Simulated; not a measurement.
## Quasi-harmonic thermodynamics of AlP (F-43m)

How much does AlP expand with temperature?

Experimental results on record:
- heat capacity C_P per formula unit 42 J/mol/K and bulk modulus 86 GPa near room temperature (given in “High-Throughput Prediction of Finite-Temperature Properties using the Quasi-Harmonic Approximation”, 2016, arXiv:1603.06924)

Program: an electronic-structure code. Level of theory: DFT LDA, scalar-relativistic, plane waves, PAW, in the first sound run; inputs show where later runs differ. Results are calculated unless marked as measured.

The database entry behind the starting cell differs from later determinations by our own check (0.1 to 0.3 % short, probably kX units), so it need not match the best structure at ambient conditions.

## (1) The starting structure

It takes space group F-43m (No. 216, cubic). Conventional cell: a = 5.451 Å, b = 5.451 Å, c = 5.451 Å, α = 90.00°, β = 90.00°, γ = 90.00°. Nearest to Al lie 4 P at 2.36 Å. Nearest to P lie 4 Al at 2.36 Å. Farther neighbours are not listed.

## (2) A first coarse run

A cheap single point shows whether the cell is a metal or an insulator and how far it is from rest; that sets the k-mesh and the occupations of what follows.

Input file input.yaml:

```yaml
crystal:
  lattice:
    - [0.0, 2.7255, 2.7255]
    - [2.7255, 0.0, 2.7255]
    - [2.7255, 2.7255, 0.0]
  atoms:
    - { symbol: Al, position: [0.0, 0.0, 0.0] }
    - { symbol: P, position: [0.25, 0.25, 0.25] }
kpoints:
  mp_grid: { grid: [6, 6, 6] }
hamiltonian:
  xc: lda
scf:
  occupations: { method: gaussian, width: 0.1 }
output:
  forces: true
  stress: true
  eigenvalues: true
```

On the command line:

```bash
> dft run input.yaml --threads 4 --pin off --max-ram 16384MiB --backend cpu --events-out ev --progress --plain --runs-dir out
```

Numbers of over 12 decimals in the logs are rounded to 6 here.

The program printed:

```text
Engine: dft, aarch64-unknown-linux-gnu
Pseudopotentials: kind: paw
Pseudopotential: Al, paw, valence charge 3, recommended cutoff 420 eV (normal), Al.paw
Pseudopotential: P, paw, valence charge 5, recommended cutoff 420 eV (normal), P.paw
Functional definition: SPW92
  exchange = slater_x
  correlation = pw_c
Crystal: 2 atoms, lattice volume = 40.492 Å³
Basis set: ecut = 420 eV, 749 PW (Γ)
Bands: 8, of which v1, the nominal top of the filled ones, is band 4 counted from 1 (3 counted from 0)
Symmetry: 24 space group operations
Space group: F-43m (ITA 216), of the structure as read, at distance tolerance 3.4e-5 Å
k-points: 16 of 216 (time reversal used)
Non-local potential: Al, projectors of the file, l = 0: 2, l = 1: 2, l = 2: 1
Non-local potential: P, projectors of the file, l = 0: 2, l = 1: 2, l = 2: 2
PAW form: soft (Blöchl's): semilocal exchange-correlation on the pseudo side does not see the compensation charge
PAW frozen core: Al, regenerated for the run's functional, and the local potential with it (the file was generated under x = pbe(κ = 0.804, μ = 0.219515), c = pbe(β = 0.066725))
PAW frozen core: P, regenerated for the run's functional, and the local potential with it (the file was generated under x = pbe(κ = 0.804, μ = 0.219515), c = pbe(β = 0.066725))
PAW one-centre angular grid: Al, 110 points (default); XC on 64 Gauss nodes
PAW one-centre angular grid: P, 110 points (default); XC on 64 Gauss nodes
Initial density: superposition of atomic densities (neutral atoms: chi_scale 0, normalization atom), corrected by the library's trained network
Initial wavefunctions: pseudopotential atomic-orbital guess
Functional: x = slater, c = lda
SCF iter   1: F=—  HF=-1240.033910 eV  |F-HF|=—  |Δ(HF+E_count)|=         —  Δρ=4.15e-3  dr2=6.71e-3  ethr=1.77e-3  ⟨swp⟩=5.8  Hψ=1166  notcnv=0
preconditioner: auto → none  [insulator: Δε(μ)=1.400 eV  Ē_g=9.888 eV  σ=0.100 eV  W_gap=1.00  n_scr=8 (ndim 8)  ℏωp=16.5 eV  f_vac=0.000  D(μ)=0.00/eV (n_scr^D=0)  ε∞_Penn≈3.8]
SCF iter   2: F=—  HF=-1240.032026 eV  |F-HF|=—  |Δ(HF+E_count)|=   1.88e-3  Δρ=1.88e-3  dr2=8.68e-4  ethr=8.38e-5  ⟨swp⟩=1.8  Hψ=287  notcnv=0
SCF iter   3: F=—  HF=-1240.031836 eV  |F-HF|=—  |Δ(HF+E_count)|=   1.90e-4  Δρ=4.40e-4  dr2=7.21e-5  ethr=1.09e-5  ⟨swp⟩=2.1  Hψ=178  notcnv=0
SCF iter   4: F=—  HF=-1240.031825 eV  |F-HF|=—  |Δ(HF+E_count)|=   1.10e-5  Δρ=3.24e-5  dr2=4.34e-7  ethr=9.01e-7  ⟨swp⟩=2.1  Hψ=181  notcnv=0
iter 5 did not close the SCF: its close was put off for the readings that it lacked (scf_convergence_deferred on its scf_iter line)
SCF iter   5: F=-1240.031824 eV  HF=-1240.031825 eV  |F-HF|=1.75e-8  |Δ(HF+E_count)|=   1.10e-7  Δρ=7.62e-6  dr2=2.77e-8  ethr=5.42e-9  ⟨swp⟩=2.2  Hψ=205  notcnv=0
SCF iter   6: F=-1240.031824 eV  HF=-1240.031824 eV  |F-HF|=2.61e-11  |Δ(HF+E_count)|=   9.52e-9  Δρ=5.40e-7  dr2=1.35e-10  ethr=3.46e-10  ⟨swp⟩=4.1  Hψ=774  notcnv=0
SCF 1 converged in 6 iterations: F = -1240.031824 eV  dr2 = 1.35e-10
  greatest PAW one-centre occupation: 0.777 electrons in one spin orbital (limit 2), on the P atom at site 1 (counted from 0), in its partial waves of l = 0
SCF converged after 6 iterations
Free energy (F): -1240.031824 eV
Harris-Foulkes:  -1240.031824 eV  (|F-HF|=2.61e-11)
Internal energy: -1240.031824 eV  (E = F + TS)
E sigma→0 (E₀):  -1240.031824 eV
Fermi energy:    5.634988 eV
--- Per-component energies (eV) ---
  E_band       = 3.568623
  E_kinetic    = 94.264224
  E_local      = -83.805415  (includes V_loc(G=0)·N_el)
  E_nonlocal   = 46.643615
  E_hartree    = 24.728002
  E_xc         = -100.799199
  E_vxc        = -90.523575  (∫ρ·V_xc dr)
  E_paw        = -983.562204  (= ΣΔE_a)
  E_vpaw       = -12.466301  (= ΣTr[D̂ρ^β])
  E_aug_tail   = -0.000001  (compensation charges beyond the density's cutoff)
  E_ewald      = -237.673915
  E_core_change = 0.173068  (= ΣΔE_core)
  E_smearing   = -0.000000  (= −TS)
  E_closure    = 0.000000  (closes the sum)
  Σ components = -1240.031824   (vs F -1240.031824, Δ=0.00e0)
--- Forces (eV/Å), atoms counted from 1 ---
  atom   1  Al     0.00000000    -0.00000000    -0.00000000
  atom   2  P     -0.00000000     0.00000000    -0.00000000
  max |Σ_I F_I| component: 3.24e-17 eV/Å
--- Stress (GPa, compression-positive) ---
       -0.794595      -0.000000      -0.000000
        0.000000      -0.794595       0.000000
       -0.000000       0.000000      -0.794595
  P = ⅓ Tr σ = -0.7946 GPa (-7.946 kbar)
--- Band table (eV; the first three rows and the last of 16) ---
  k-point 0: bands = ["-6.6193", "4.9184", "4.9184", "4.9184", "8.0648", "9.3970", "9.3970", "9.3970"]
  k-point 1: bands = ["-6.3130", "3.0133", "4.6729", "4.6729", "8.4177", "9.8320", "9.8320", "10.4660"]
  k-point 2: bands = ["-5.5127", "0.5253", "4.2992", "4.2992", "7.8374", "9.8777", "9.8777", "12.6987"]
  k-point 15: bands = ["-4.1998", "-0.1799", "1.9607", "2.2044", "8.1180", "9.1162", "12.4594", "12.8122"]
```

Elapsed: 0.28 s, on 4 threads of Arm Neoverse V2, shared host; peak memory 0.26 GiB.

The column dr2 measures how far the density is from self-consistency, as an energy; F and HF (Harris–Foulkes) agree once it is small.

This step gave:

| Property | Result |
| --- | --- |
| pressure | -0.7946 GPa |
| gap on the k-mesh | 1.433 eV |
| volume per atom | 20.25 Å³ |

The start is under -0.79 GPa at this level and looks like an insulator or semiconductor on this mesh.

## (3) Relaxation

Phonons are second derivatives about a minimum, so cell and atoms are relaxed first, inside the symmetry of the start.

input.yaml, the sections that differ from step 2:

```yaml
kpoints:
  mp_grid: { grid: [8, 8, 8] }
scf:
  occupations: { method: gaussian, width: 0.02 }
output:
  forces: true
  stress: true
  eigenvalues: true
  write_density: true
  write_potential: true
  elf: true
  volumetric_format: npy
relax:
  adjacent_minimum: "off"
  f_tol: 0.005
  max_steps: 80
  cell: { stress_tol: 0.05 }
# crystal, hamiltonian: as in step 2
```

The program printed:

```text
[...]
Crystal: 2 atoms, lattice volume = 40.492 Å³
Basis set: ecut = 420 eV, 749 PW (Γ)
Bands: 8, of which v1, the nominal top of the filled ones, is band 4 counted from 1 (3 counted from 0)
Symmetry: 24 space group operations
[...]
k-points: 29 of 512 (time reversal used)
[...]
SCF iter   1: F=—  HF=-1240.042711 eV  |F-HF|=—  |Δ(HF+E_count)|=         —  Δρ=4.31e-3  dr2=7.57e-3  ethr=1.77e-3  ⟨swp⟩=6.5  Hψ=2264  notcnv=0
[...]
SCF iter   6: F=-1240.040365 eV  HF=-1240.040365 eV  |F-HF|=8.23e-11  |Δ(HF+E_count)|=   3.82e-9  Δρ=5.37e-7  dr2=1.93e-10  ethr=1.89e-10  ⟨swp⟩=6.9  Hψ=1684  notcnv=0
SCF 1 converged in 6 iterations: F = -1240.040365 eV  dr2 = 1.93e-10
[...]
relax step   1: F+E_penalty+E_count = -1240.04036493 eV  Δ(F+E_penalty+E_count) = +0.000e0 eV  max|allowed force component| = 2.035e-16 eV/Å  Δτ_max = 0.0000 Å  P = -0.831 GPa  Ω = 40.492 Å³  (6 SCF iters, dr2 threshold 1.00e-7 eV, accepted)
Crystal: 2 atoms, lattice volume = 40.212 Å³
[...]
iter 1 solved again at ethr=1.47e-6 eV; its pass at ethr=3.10e-3 eV (dr2=1.17e-4 eV) is discarded
[...]
SCF iter   4: F=-1240.041365 eV  HF=-1240.041365 eV  |F-HF|=8.48e-9  |Δ(HF+E_count)|=   2.99e-7  Δρ=8.08e-6  dr2=1.95e-8  ethr=2.50e-9  ⟨swp⟩=10.6  Hψ=1745  notcnv=0
SCF 2 converged in 4 iterations: F = -1240.041365 eV  dr2 = 1.95e-8
relax step   2: F+E_penalty+E_count = -1240.04136473 eV  Δ(F+E_penalty+E_count) = -9.998e-4 eV  max|allowed force component| = 3.238e-17 eV/Å  Δτ_max = 0.0000 Å  P = -0.218 GPa  Ω = 40.212 Å³  energy of the carried Pulay correction = +8.016e-5 eV  (4 SCF iters, dr2 threshold 2.00e-7 eV, accepted)
Crystal: 2 atoms, lattice volume = 40.113 Å³
[...]
SCF iter   3: F=-1240.041459 eV  HF=-1240.041459 eV  |F-HF|=5.59e-8  |Δ(HF+E_count)|=   4.96e-7  Δρ=1.43e-5  dr2=9.86e-8  ethr=1.48e-9  ⟨swp⟩=10.9  Hψ=1807  notcnv=0
SCF 3 converged in 3 iterations: F = -1240.041459 eV  dr2 = 9.86e-8
relax step   3: F+E_penalty+E_count = -1240.04145917 eV  Δ(F+E_penalty+E_count) = -9.443e-5 eV  max|allowed force component| = 6.245e-17 eV/Å  Δτ_max = 0.0000 Å  P = +0.002 GPa  Ω = 40.113 Å³  energy of the carried Pulay correction = +1.085e-4 eV  (3 SCF iters, dr2 threshold 1.19e-7 eV, accepted)
[...]
SCF iter   4: F=-1240.041342 eV  HF=-1240.041342 eV  |F-HF|=1.14e-12  |Δ(HF+E_count)|=  5.00e-10  Δρ=2.09e-7  dr2=1.08e-11  ethr=1.00e-12  ⟨swp⟩=5.7  Hψ=1425  notcnv=0
SCF 4 converged in 4 iterations: F = -1240.041342 eV  dr2 = 1.08e-11
relax step   4: F+E_penalty+E_count = -1240.04134191 eV  Δ(F+E_penalty+E_count) = +1.173e-4 eV  max|allowed force component| = 5.782e-17 eV/Å  Δτ_max = 0.0000 Å  P = -0.001 GPa  Ω = 40.113 Å³  stress off target by 1.03e-3 GPa  SCF on the basis re-selected at this cell (its energy is not comparable with the rows above)  (4 SCF iters)
basis re-selected at this cell: Δ(F+E_penalty+E_count) = +1.173e-4 eV, ΔP = -0.003 GPa vs the last step (what re-selecting the basis moved, of the pressure what is left beyond the Pulay correction that the steps carried, after the strain that the cell walked since its last selection, with what the two solves' SCF thresholds leave and, on support functions, any second-order correction that the steps lacked; it is no m [...]
SCF converged after 4 iterations
Free energy (F): -1240.041342 eV
[...]
Internal energy: -1240.041342 eV  (E = F + TS)
E sigma→0 (E₀):  -1240.041342 eV
Fermi energy:    5.714211 eV
[...]
--- Stress (GPa, compression-positive) ---
       -0.001025      -0.000000       0.000000
       -0.000000      -0.001025       0.000000
        0.000000       0.000000      -0.001025
  P = ⅓ Tr σ = -0.0010 GPa (-0.010 kbar)
--- Band table (eV; the first three rows and the last of 29) ---
[...]
--- Relaxed structure (3 steps of the walk, 3 accepted, 1 SCFs on fresh bases) ---
  F+E_penalty+E_count = -1240.04134191 eV   max|allowed force component| = 5.782e-17 eV/Å   (the final SCF, on the basis selected at the relaxed cell)
  cell:  # Å, volume = 40.1133 Å³
    - [0, 2.716978, 2.716978]
    - [2.716978, 0, 2.716978]
    - [2.716978, 2.716978, 0]
  atoms:
    - { symbol: Al, position: [0, 0, 0] }
    - { symbol: P, position: [0.25, 0.25, 0.25] }
```

Wall time 1.4 s (4 threads); peak memory 0.31 GiB.

Relaxation path:

```csv
step,energy less that of the first step (eV),largest force component (eV/Å),pressure (GPa),volume (Å³)
1,0.0000,0.0000,-0.83,40.49
2,-0.0010,0.0000,-0.22,40.21
3,-0.0011,0.0000,0.00,40.11
4*,-0.0010,0.0000,0.00,40.11
```

Relaxation steps marked * repeat the geometry before them on a plane-wave basis chosen anew for their cell, so energy and pressure can jump there.

The run keeps the 24 symmetry operations that it works with, so distortions that break them were not tested.

```csv
"conventional cell, symmetrised",before,after,change
a (Å),5.451,5.434,-0.3 %
b (Å),5.451,5.434,-0.3 %
c (Å),5.451,5.434,-0.3 %
volume (Å³/atom),20.25,20.06,-0.9 %
```

Final coordinates:

```xyz
2
Lattice="0.0000 2.7170 2.7170 2.7170 0.0000 2.7170 2.7170 2.7170 0.0000" Properties=species:S:1:pos:R:3 pbc="T T T"
Al    0.0000    0.0000    0.0000
P     1.3585    1.3585    1.3585
```

This step gave:

| Property | Result |
| --- | --- |
| pressure | -0.001025 GPa |
| gap on the k-mesh | 1.419 eV |
| volume per atom | 20.06 Å³ |

Electrostatic potential energy in the ac plane of a cell with a along [110], b along [-110] and c along [001] of the cube at fractional y = 0.000, with atoms of Al and P within 0.2 Å of it. With pseudopotentials it is smooth inside the atoms' cores, unlike the true potential.

Ten even steps from '0' (-56 eV) to '9' (10 eV), each cell a mean:
```
867888887687689889867
678854688766787447876
888610168888873003888
998500058999972002799
999721379999985115899
999977799999998778999
999999999999999999999
999999999999999999999
999999999999999999999
999999999999999999999
999999999999999999999
789999998877899999987
767999997676789999876
877899987788689999868
```
Columns run along a (7.7 Å; values clipped at the 3rd and 97th percentile), rows up along c (5.4 Å), edges of the conventional cell, whose origin can differ from the input's. Atoms in or near the plane, at fractional coordinates: Al at (0.50, 0.00), Al at (0.00, 0.00), P at (0.75, 0.75), P at (0.25, 0.75).

ELF in the ac plane of a cell with a along [110], b along [-110] and c along [001] of the cube at fractional y = 0.000, with atoms of Al and P within 0.2 Å of it. It is the smooth field of the valence electrons, not physical close to the nuclei.

Ten even steps from '_' (0.02) to '@' (0.93), each cell a mean:
```
__--%%@@%%%%%%@@%%::____**@@@@%%%%@@@@**__
::##@@@@%%##%%@@@@##::==@@@@@@####@@@@@@==
==##@@@@==..++@@@@##==++@@@@##::::##@@@@++
::++%%##..__::##%%++::==##%%==____++%%##--
..--**##++--++##**--....++##**====**##==..
__..==**%%%%##**==..____::++##%%%%##++::__
____..==**##**==..________--++####++--____
______..::--::..____________::----::______
__________________________________________
....______________......________________..
--::..__________..::--::::..________..::::
--::::..______..::------::..________..::--
__..::::::..::::::..____..::::....::::..__
..__==**++++++**--__..__::++**++++**++..__
```
Columns run along a (7.7 Å), rows up along c (5.4 Å), edges of the conventional cell, whose origin can differ from the input's. Atoms in or near the plane, at fractional coordinates: Al at (0.50, 0.00), Al at (0.00, 0.00), P at (0.75, 0.75), P at (0.25, 0.75).

Valence density in the ac plane of a cell with a along [110], b along [-110] and c along [001] of the cube at fractional y = 0.000, with atoms of Al and P within 0.2 Å of it. It is the smooth field of the valence electrons, not physical close to the nuclei.

Values in e/Å³, 8 rows by 16 columns, each cell a mean:
```
0.12 0.29 0.45 0.51 0.51 0.48 0.36 0.15 0.12 0.29 0.45 0.51 0.51 0.48 0.36 0.15
0.18 0.34 0.68 0.52 0.37 0.72 0.45 0.21 0.18 0.34 0.68 0.52 0.37 0.72 0.45 0.21
0.08 0.18 0.46 0.52 0.47 0.54 0.26 0.09 0.08 0.18 0.46 0.52 0.47 0.54 0.26 0.09
0.03 0.06 0.17 0.32 0.36 0.22 0.09 0.04 0.03 0.06 0.17 0.32 0.36 0.22 0.09 0.04
0.03 0.04 0.05 0.07 0.07 0.06 0.04 0.03 0.03 0.04 0.05 0.07 0.07 0.06 0.04 0.03
0.08 0.06 0.04 0.03 0.03 0.03 0.05 0.08 0.08 0.06 0.04 0.03 0.03 0.03 0.05 0.08
0.16 0.12 0.07 0.04 0.03 0.05 0.10 0.15 0.16 0.12 0.07 0.04 0.03 0.05 0.10 0.15
0.08 0.13 0.16 0.12 0.12 0.14 0.16 0.09 0.08 0.13 0.16 0.12 0.12 0.14 0.16 0.09
```
Columns run along a (7.7 Å), rows up along c (5.4 Å), edges of the conventional cell, whose origin can differ from the input's. Atoms in or near the plane, at fractional coordinates: Al at (0.50, 0.00), Al at (0.00, 0.00), P at (0.75, 0.75), P at (0.25, 0.75).

The relaxation ends with a pressure of 0.00 GPa.

## (4) Tight relaxation

The relaxation is repeated with tighter thresholds on force and stress, since phonons are sensitive to what is left; a change of mesh or smearing in the input moves the cell too.

Input file input.yaml:

```yaml
crystal:
  lattice:
    - [0.0, 2.7169780655, 2.7169780655]
    - [2.7169780655, 0.0, 2.7169780655]
    - [2.7169780655, 2.7169780655, 0.0]
  atoms:
    - { symbol: Al, position: [0.0, 0.0, 0.0] }
    - { symbol: P, position: [0.25, 0.25, 0.25] }
kpoints:
  mp_grid: { grid: [8, 8, 8] }
hamiltonian:
  xc: lda
scf:
  occupations: { method: fixed }
output:
  forces: true
  stress: true
  eigenvalues: true
relax:
  adjacent_minimum: "off"
  f_tol: 0.001
  max_steps: 60
  cell: { stress_tol: 0.01 }
```

The program printed:

```text
[...]
Crystal: 2 atoms, lattice volume = 40.113 Å³
Basis set: ecut = 420 eV, 749 PW (Γ)
Bands: 8, of which v1, the nominal top of the filled ones, is band 4 counted from 1 (3 counted from 0)
Symmetry: 24 space group operations
[...]
k-points: 29 of 512 (time reversal used)
[...]
P = ⅓ Tr σ = -0.0010 GPa (-0.010 kbar)
--- Band table (eV; the first three rows and the last of 29) ---
[...]
--- Relaxed structure (1 steps of the walk, 1 accepted, 1 SCFs on fresh bases) ---
[...]
cell:  # Å, volume = 40.1133 Å³
    - [0.0, 2.7169780655, 2.7169780655]
    - [2.7169780655, 0.0, 2.7169780655]
    - [2.7169780655, 2.7169780655, 0.0]
  atoms:
    - { symbol: Al, position: [0.0, 0.0, 0.0] }
    - { symbol: P, position: [0.25, 0.25, 0.25] }
[key lines of the parts left out:]
SCF converged after 4 iterations
Free energy (F): -1240.041342 eV
Fermi energy:    5.004473 eV
```

The job ended after 0.74 s (4 threads; peak memory 0.29 GiB).

Little changed from the start: no atom moved by 0.005 Å and no cell edge by 0.1 %.

This step gave:

* pressure: -0.001030 GPa

The residual pressure is -0.0010 GPa, small enough for phonons.

(Continued in part 2 of 3.)

[Logs are printed without paths, hosts, clocks, repeated set-up lines and the standing remarks that a program may print on its own settings, such as how far it seeks lower states.]

[Hosts, paths, dates, database ids (printed as entryN), source tags and the programs' standing remarks are cut or masked in the printed files.]

[A step with changed settings may run another functional than the one named; its input shows which.]

[Pressures of single members of a volume series are the stress at the run's cutoff; with an incomplete basis they can lie off −dE/dV of the same runs, and they are not shown converged.]
